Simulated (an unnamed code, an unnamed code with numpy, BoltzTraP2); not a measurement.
# CsLuS2: polar coupling, polarons and model mobilities

Wanted: Fröhlich constants, polaron energies and a first estimate of mobilities in CsLuS2. The cell was relaxed beforehand at this level; its volume lies 3.5 % under that of the starting entry.

Program: the unnamed code. Level of theory: DFT PBEsol, scalar-relativistic, plane waves, PAW. Results are calculated unless marked as measured.

Report form: the programs' logs are mostly left out.

## Step 1: Starting point

Symmetry: R-3m, No. 166, trigonal system. Conventional cell: a = 3.951 Å, b = 3.951 Å, c = 23.722 Å, α = 90.00°, β = 90.00°, γ = 120.00°. Nearest to Cs lie 6 S at 3.40 Å. Lu has 6 S at 2.69 Å nearest. Nearest to S lie 3 Lu at 2.69 Å and 3 Cs at 3.40 Å. Farther neighbours and most contacts between anions are not listed.

## Step 2: Tight relaxation

The runs that follow take small differences, which need a base closer to rest than an ordinary relaxation gives.

File input.yaml:

```yaml
crystal:
  lattice:
    - [1.9755687465, 1.1405951476, 7.9074355538]
    - [-1.9755687465, 1.1405951476, 7.9074355538]
    - [0.0, -2.2811902952, 7.9074355538]
  atoms:
    - { symbol: Cs, position: [1.0, 0.0, 0.0] }
    - { symbol: Lu, position: [0.5, 0.5, 0.5] }
    - { symbol: S, position: [0.7730063418, 0.7730063418, 0.7730063418] }
    - { symbol: S, position: [0.2269936582, 0.2269936582, 0.2269936582] }
kpoints:
  mp_grid: { grid: [9, 9, 9] }
hamiltonian:
  xc: pbesol
scf:
  occupations: { method: fixed }
output:
  forces: true
  stress: true
  eigenvalues: true
relax:
  adjacent_minimum: "off"
  f_tol: 0.001
  max_steps: 60
  cell: { stress_tol: 0.01 }
```

Run with:

```
dft run input.yaml --threads 2 --pin off --max-ram 5120MiB --backend cpu --events-out ev --progress --plain --runs-dir out
```

Wall time 14 s (2 threads of Intel Xeon 6975P-C (Granite Rapids), shared host); peak memory 0.62 GiB.

Little changed from the start: no atom moved by 0.005 Å and no cell edge by 0.1 %.

This step gave:

```
free energy                         : -21974.4491 eV
pressure                            : 4.39e-4 GPa
energy per atom                     : -5493.6123 eV
volume per atom                     : 26.72 Å³
VBM k                               : 0, 0, 0
CBM k                               : 0.1111, -0.4444, -0.4444
gap on the ground-state mesh        : 1.886 eV
direct gap on the ground-state mesh : 2.577 eV
```

## Step 3: Effective masses

Central differences along 13 directions give the curvature at each extremum. Two step lengths are used, which the caption names.

File input.yaml:

```yaml
crystal:
  lattice:
    - [1.9754043768, 1.1405002487, 7.9067865285]
    - [-1.9754043768, 1.1405002487, 7.9067865285]
    - [0.0, -2.2810004974, 7.9067865285]
  atoms:
    - { symbol: Cs, position: [1.0, 0.0, 0.0] }
    - { symbol: Lu, position: [0.5, 0.5, 0.5] }
    - { symbol: S, position: [0.7729947329, 0.7729947329, 0.7729947329] }
    - { symbol: S, position: [0.2270052671, 0.2270052671, 0.2270052671] }
kpoints:
  mp_grid: { grid: [9, 9, 9] }
hamiltonian:
  xc: pbesol
scf:
  occupations: { method: gaussian, width: 0.01 }
  n_extra_bands: 10
output:
  eigenvalues: true
  eigenstates:
    kpoints:
      - [0.0, -0.5, -0.5]
      - [0.002515163, -0.502515163, -0.5]
      - [0.00145213, -0.49854787, -0.50290426]
      - [0.010067233, -0.489932767, -0.489932767]
      - [0.0028053, -0.500751678, -0.502053622]
      - [0.000751678, -0.5028053, -0.497946378]
      - [0.008897098, -0.49465988, -0.492881391]
      - [-0.00534012, -0.508897098, -0.507118609]
      [... 151 more points cut here ...]
checkpoint:
  read: start.run
  write: ck
  compress: false
  write_wavefunctions: false
  write_every: 100000
```

Wall time 8.3 s (2 threads); peak memory 0.61 GiB.

This step gave:

```
gap                             : 1.846 eV
least direct gap at the extrema : 2.563 eV
```

Principal masses from central differences at 0.008 and 0.03 1/Å; none where several bands meet, where no mass tensor could be fitted or where the gap at the point is too small for a parabola. Band extrema:

| band | point | k1 | k2 | k3 | valleys in the zone | degeneracy | E - E_VBM (eV) | direct gap there (eV) | m1 (m_e) | m2 (m_e) | m3 (m_e) | DOS mass of one valley (m_e) | conductivity mass (m_e) | non-parabolicity (1/eV) |
| --- | --- | --- | --- | --- | --- | --- | --- | --- | --- | --- | --- | --- | --- | --- |
| conduction | F | 0 | -0.5 | -0.5 | 3 | 1 | 1.846 | 2.563 | 0.259 | 0.408 | 1.31 | 0.517 | 0.424 | - |
| conduction | Γ | 0 | 0 | 0 | 1 | 1 | 2.759 | 2.759 | 0.413 | 0.413 | 0.487 | 0.436 | 0.435 | - |
| valence | Γ | 0 | 0 | 0 | 1 | 2 | 0 | 2.759 | - | - | - | - | - | - |

The refined gap is 1.846 eV, 40 meV under the value on the ground-state mesh, which misses an extremum. Spin–orbit coupling is left out, and with these heavy atoms it can move the edges and change the masses.

## Step 4: Deformation potentials

Levels of different cells share no zero. Differences between bands need none; single edges are taken against a deep semicore band.

This step: DFT PBEsol, scalar-relativistic, plane waves, PAW (unnamed code with numpy post-processing).

Numbers from this step:

* modulus for uniform scaling (Voigt): 47.8 GPa
* conduction volume potential: 4.651 eV, from the deepest semicore band
* valence volume potential: 2.04 eV, from the deepest semicore band
* longitudinal constants: 88.2, 88.2, 100.8 GPa, along x, y and z of the run's Cartesian frame, ions relaxed
* effective acoustic potentials: 4.48, 2.68 eV, electrons and holes, as the scattering model takes them: the volume part, with a shear part where a uniaxial potential or b and d were obtained; below cubic symmetry the r.m.s. over the strain directions that were run, each counted once
* bulk modulus: 47.5 GPa
* volume deformation potential of the gap: 2.611 eV, dE_gap/dlnV
* pressure coefficient of the gap: -60.2 meV/GPa

Central differences at +-0.005; hydro per unit volume strain; mean over a degenerate set; potential at the nuclei: smooth potential under a Gaussian of 0.2 Å, mean over atoms; neither reference gives absolute potentials. Deformation, by row:

| strain | band | point | kx (Å⁻¹) | ky (Å⁻¹) | kz (Å⁻¹) | dE/d(strain), from the electrostatic potential at the nuclei (eV) | the same from the deepest semicore band (eV) | lowest branch less the mean (eV) | highest branch less the mean (eV) |
| --- | --- | --- | --- | --- | --- | --- | --- | --- | --- |
| hydro | conduction | F | 0.795 | 0.459 | -0.265 | - | 4.651 | - | - |
| hydro | valence | Γ | 0 | 0 | 0 | - | 2.04 | 0 | 0 |
| xx | conduction | F | 0.795 | 0.459 | -0.265 | - | 6.56 | - | - |
| xx | conduction | F | 0 | -0.918 | -0.265 | - | 4.674 | - | - |
| xx | valence | Γ | 0 | 0 | 0 | - | 1.743 | -2.119 | 2.119 |
| zz | conduction | F | 0.795 | 0.459 | -0.265 | - | 2.057 | - | - |
| zz | valence | Γ | 0 | 0 | 0 | - | 2.61 | 0 | 0 |

One per cent more volume, by uniform scaling, moves the gap of 1.85 eV by +26 meV.

## Step 5: Linear response at Γ

The response to fields and displacements at Γ gives ε∞, the Born charges and the optical modes.

This step: DFT PBEsol, scalar-relativistic, plane waves, PAW (unnamed code).

input.yaml, the sections that differ from step 3:

```yaml
scf:
  occupations: { method: fixed }
output:
  eigenvalues: true
phonons:
  method: dfpt
  dielectric: true
  rigid_motions: translations
# crystal, kpoints, hamiltonian: as in step 3
# checkpoint: removed
```

Run time: 6.5 min. Hardware: 2 threads; peak memory 3.1 GiB; 13 min of CPU time.

This step gave:

```yaml
point_group: -3m
```

ε∞:

```
5.65 0.00 0.00
0.00 5.65 0.00
0.00 0.00 4.94
```

ε₀ (ions relaxed, fixed cell):

```
14.43  0.00  0.00
 0.00 14.43  0.00
 0.00  0.00 10.26
```

Born charge (rows field, columns displacement) (e), principal values of the symmetric part by kind of site:

| atom | atoms with these values | low | middle | high | mean |
| --- | --- | --- | --- | --- | --- |
| Cs1 | 1 | 1.11 | 1.11 | 2.31 | 1.51 |
| Lu2 | 1 | 1.91 | 4.25 | 4.25 | 3.47 |
| S3 | 2 | -2.68 | -2.68 | -2.11 | -2.49 |

In full for Cs1:

```
1.11 0.00 0.00
0.00 1.11 0.00
0.00 0.00 2.31
```

Transverse modes. Infrared lines, with heights relative to the strongest:

| position (cm⁻¹) | label | IR intensity ((D/A)^2/amu), degenerate modes summed, relative |
| --- | --- | --- |
| 57 | Eu | 0.1 |
| 103 | A2u | 6.2 |
| 172 | Eu | 100 |
| 215 | Eg | 0.0 |
| 232 | A2u | 24 |
| 279 | A1g | 0.0 |

No LO-TO term; unit eigenvectors of the mass-weighted matrix. The modes at Γ (shares of kinetic energy by element, %):

| mode | frequency (cm⁻¹) | symmetry | Cs % | Lu % | S % |
| --- | --- | --- | --- | --- | --- |
| 1 | 0.0 | - | 36 | 47 | 17 |
| 2 | 0.0 | - | 36 | 47 | 17 |
| 3 | 0.0 | - | 36 | 47 | 17 |
| 4 | 57.0 | Eu | 63 | 33 | 4 |
| 5 | 57.0 | Eu | 63 | 33 | 4 |
| 6 | 103.2 | A2u | 64 | 25 | 11 |
| 7 | 172.5 | Eu | 1 | 20 | 79 |
| 8 | 172.5 | Eu | 1 | 20 | 79 |
| 9 | 215.1 | Eg | 0 | 0 | 100 |
| 10 | 215.1 | Eg | 0 | 0 | 100 |
| 11 | 232.4 | A2u | 0 | 28 | 72 |
| 12 | 279.3 | A1g | 0 | 0 | 100 |

Displacements in mode 5 (57.0 cm⁻¹), the largest set to 1:
```
Cs1  1.00  0.00  0.00
Lu2 -0.63  0.00  0.00
S3  -0.37  0.00  0.00
S4  -0.37  0.00  0.00
```

Displacements in mode 6 (103.2 cm⁻¹), the largest set to 1:
```
Cs1  0.00  0.00  1.00
Lu2  0.00  0.00 -0.54
S3   0.00  0.00 -0.60
S4   0.00  0.00 -0.60
```

The ions raise the dielectric constant from 5.42 to 13.0, as means over the axes. At Γ itself the modes leave out the LO-TO term; with it the longitudinal polar modes lie above their transverse partners.

## Step 6: Models fed with these numbers

The masses and dielectric data now enter closed formulas: Feynman's polaron for polar coupling, and, with the potentials and the stiffness, relaxation times for acoustic, polar and impurity scattering.

This step: DFT PBEsol, scalar-relativistic, plane waves, PAW (unnamed code with numpy post-processing).

Numbers from this step:

```yaml
electron_hydrogenic_level: 33.9 meV, effective-mass donor or acceptor, conductivity mass and static constant
electron_bohr_radius: 16.3 Å
froehlich_estimate_of_the_gap_shift: -124.8 meV, zero-point, weak-coupling estimate
```

Parabolic valleys; elastic rates added, polar scattering with in-scattering (Rode's ladder). Electrons at 300 K, model:

| n = N_ionised (cm^-3) | mobility (cm²/Vs) | \|S\| (uV/K) | conductivity (S/cm) | power factor (uW/cm K²) |
| --- | --- | --- | --- | --- |
| 1.00e15 | 63.4 | 1068 | 0.0102 | 0.0116 |
| 1.00e16 | 63.1 | 870 | 0.101 | 0.0765 |
| 1.00e17 | 61.4 | 674 | 0.983 | 0.447 |
| 1.00e18 | 55.6 | 484 | 8.91 | 2.08 |
| 1.00e19 | 47.9 | 298 | 76.7 | 6.79 |
| 1.00e20 | 45.8 | 133 | 734 | 12.9 |

Parabolic valleys; elastic rates added, polar scattering with in-scattering (Rode's ladder). Holes at 300 K, model:

| n = N_ionised (cm^-3) | mobility (cm²/Vs) | \|S\| (uV/K) | conductivity (S/cm) | power factor (uW/cm K²) |
| --- | --- | --- | --- | --- |
| 1.00e15 | 23.2 | 1121 | 0.00372 | 0.00467 |
| 1.00e16 | 23.1 | 923 | 0.0371 | 0.0316 |
| 1.00e17 | 22.7 | 726 | 0.364 | 0.192 |
| 1.00e18 | 21.1 | 534 | 3.39 | 0.965 |
| 1.00e19 | 18.2 | 347 | 29.1 | 3.51 |
| 1.00e20 | 16.6 | 172 | 265 | 7.88 |

Isotropic Froehlich model, one effective LO mode; binding, v, w, mass and radius near 0 K, while the mobility takes v and w at 300 K. Polarons, by row:

| carrier | Froehlich alpha | alpha hw (meV) | Feynman binding energy (meV) | v | w | model mass v²/w² (band masses) | radius (Å) | Hellwarth mobility at 300 K (cm²/Vs) |
| --- | --- | --- | --- | --- | --- | --- | --- | --- |
| electron | 1.58 | 51.9 | 53.3 | 3.14 | 2.73 | 1.32 | 29.9 | 40.7 |
| hole | 2.22 | 72.9 | 75.6 | 3.23 | 2.63 | 1.51 | 17.7 | 12.8 |

300 K, model. Mobility against carriers; values in cm²/Vs:

| carriers (cm^-3) | electron, mobility | hole, mobility |
| --- | --- | --- |
| 1.0e15 | 63.4 | 23.2 |
| 1.0e16 | 63.1 | 23.1 |
| 1.0e17 | 61.4 | 22.7 |
| 1.0e18 | 55.6 | 21.1 |
| 1.0e19 | 47.9 | 18.2 |
| 1.0e20 | 45.8 | 16.6 |

Models at n = N_ionised = 1e16 cm^-3; no intervalley or optical deformation scattering. Electron mobility against temperature; values in cm²/Vs:

| temperature (K) | Hellwarth polaron | acoustic | polar optical | impurity | total |
| --- | --- | --- | --- | --- | --- |
| 100 | 277 | 9270 | 1290 | 16100 | 949 |
| 150 | 103 | 5050 | 305 | 26000 | 273 |
| 200 | 64.6 | 3280 | 142 | 36900 | 133 |
| 300 | 40.7 | 1780 | 65.9 | 60900 | 63.1 |
| 400 | 32.1 | 1160 | 46.1 | 87500 | 44 |
| 500 | 27.5 | 829 | 37.6 | 1.2e5 | 35.6 |
| 700 | 22.6 | 501 | 29.7 | 1.8e5 | 27.6 |

Models at n = N_ionised = 1e16 cm^-3; no intervalley or optical deformation scattering. Table of hole mobility by temperature; values in cm²/Vs:

| temperature (K) | Hellwarth polaron | acoustic | polar optical | impurity | total |
| --- | --- | --- | --- | --- | --- |
| 100 | 85.7 | 4750 | 468 | 10300 | 379 |
| 150 | 32 | 2590 | 111 | 16900 | 103 |
| 200 | 20 | 1680 | 51.3 | 24100 | 49 |
| 300 | 12.8 | 915 | 23.9 | 40100 | 23.1 |
| 400 | 10.2 | 594 | 16.7 | 57900 | 16.1 |
| 500 | 8.9 | 425 | 13.6 | 77300 | 13.1 |
| 700 | 7.44 | 257 | 10.7 | 1.2e5 | 10.2 |

Formulas: α = (e²/4πε₀ħ)(1/ε∞ − 1/ε₀)√(m/2ħω) with the density-of-states mass of one valley; Feynman's variational v and w at temperature (Ōsaka), with Hellwarth's mobility on the conductivity mass; acoustic rate ∝ D² kT g(E)/C; Brooks–Herring impurities; elastic rates added at each energy, and the polar term solved with its in-scattering on Rode's ladder of energies E ± ħω; hydrogenic level 13.6 eV · m/ε₀² on the conductivity mass. The relaxation-time rows were computed again from the same inputs, since a first pass had left out the in-scattering and read low.

The models took:

| Property | Result |
| --- | --- |
| masses from | DFT PBEsol, scalar-relativistic, plane waves, PAW  |
| coupling from | DFT PBEsol, scalar-relativistic, plane waves, PAW  |
| ε∞ | 5.416  |
| ε static | 13.04  |
| LO energy | 32.86 meV, effective (Hellwarth-Biaggio B) |
| longitudinal modulus | 92.4 GPa |
| potential reference | deepest semicore band  |
| electron DOS mass | 0.517 m_e, one valley and band |
| electron conductivity mass | 0.424 m_e |
| electron valleys or bands | 3  |
| electron deformation potential | 4.48 eV (0.5 at least) |
| hole DOS mass | 1.02 m_e, one valley and band |
| hole conductivity mass | 0.834 m_e |
| hole valleys or bands | 2  |
| hole deformation potential | 2.68 eV (0.5 at least) |

## Step 7: Outcome

```
electron polaron                           : α = 1.58, binding 53.3 meV, Hellwarth mobility (polar modes) 40.7 cm²/Vs at 300 K
hole polaron                               : α = 2.22, binding 75.6 meV, Hellwarth mobility (polar modes) 12.8 cm²/Vs at 300 K
electron mobility, model, 300 K, 1e17 cm⁻³ : 61.4 cm²/Vs
hole mobility, model, 300 K, 1e17 cm⁻³     : 22.7 cm²/Vs
electron hydrogenic level                  : 33.9 meV, effective-mass donor or acceptor, conductivity mass and static constant
electron bohr radius                       : 16.3 Å
Fröhlich estimate of the gap shift         : -124.8 meV, zero-point, weak-coupling estimate
```

What this shows: The relaxation-time mobilities include in-scattering, computed again from the inputs after a first pass without it. Both carriers couple with intermediate strength, and form large polarons of raised mass. The continuum model cannot tell whether a carrier traps itself on a few atoms, as holes do in many halides and oxides. Two models stand side by side: the polaron model dresses the carrier and counts polar modes alone, while the relaxation-time model keeps the bare mass and adds acoustic and impurity scattering, so their mobilities need not agree. Hellwarth's formula also reads low where kT is well under the phonon energy, by about 3kT/2ħω. For electrons at 300 K and 1e16 cm⁻³ the polar optical scattering limits the model's mobility. For holes at 300 K and 1e16 cm⁻³ the polar optical scattering limits the model's mobility. The pressure coefficient in the table follows from the strain along each axis, since pressure strains this cell unevenly. The masses differ strongly by direction, which one averaged mobility hides. These are closed-form models on parabolic, isotropic bands, good for trends. They leave out intervalley, optical deformation and piezoelectric scattering, so where polar coupling is weak the mobilities can be several times too high, for holes up to ten times. Semilocal functionals usually give gaps that are too small, and light masses that are too light along with them. Spin–orbit coupling is left out, which can shift and split bands of the heavier elements. Below cubic symmetry pressure strains the axes unequally, so the pressure coefficient is built from the potentials along the axes and differs from −a/B.

[Launcher and loader lines and one remark on files are left out of these logs.]

[Logs are printed without paths, hosts, clocks, repeated set-up lines and the standing remarks that a program may print on its own settings, such as how far it seeks lower states.]

[Hosts, paths, dates, database ids (printed as entryN), source tags and the programs' standing remarks are cut or masked in the printed files.]
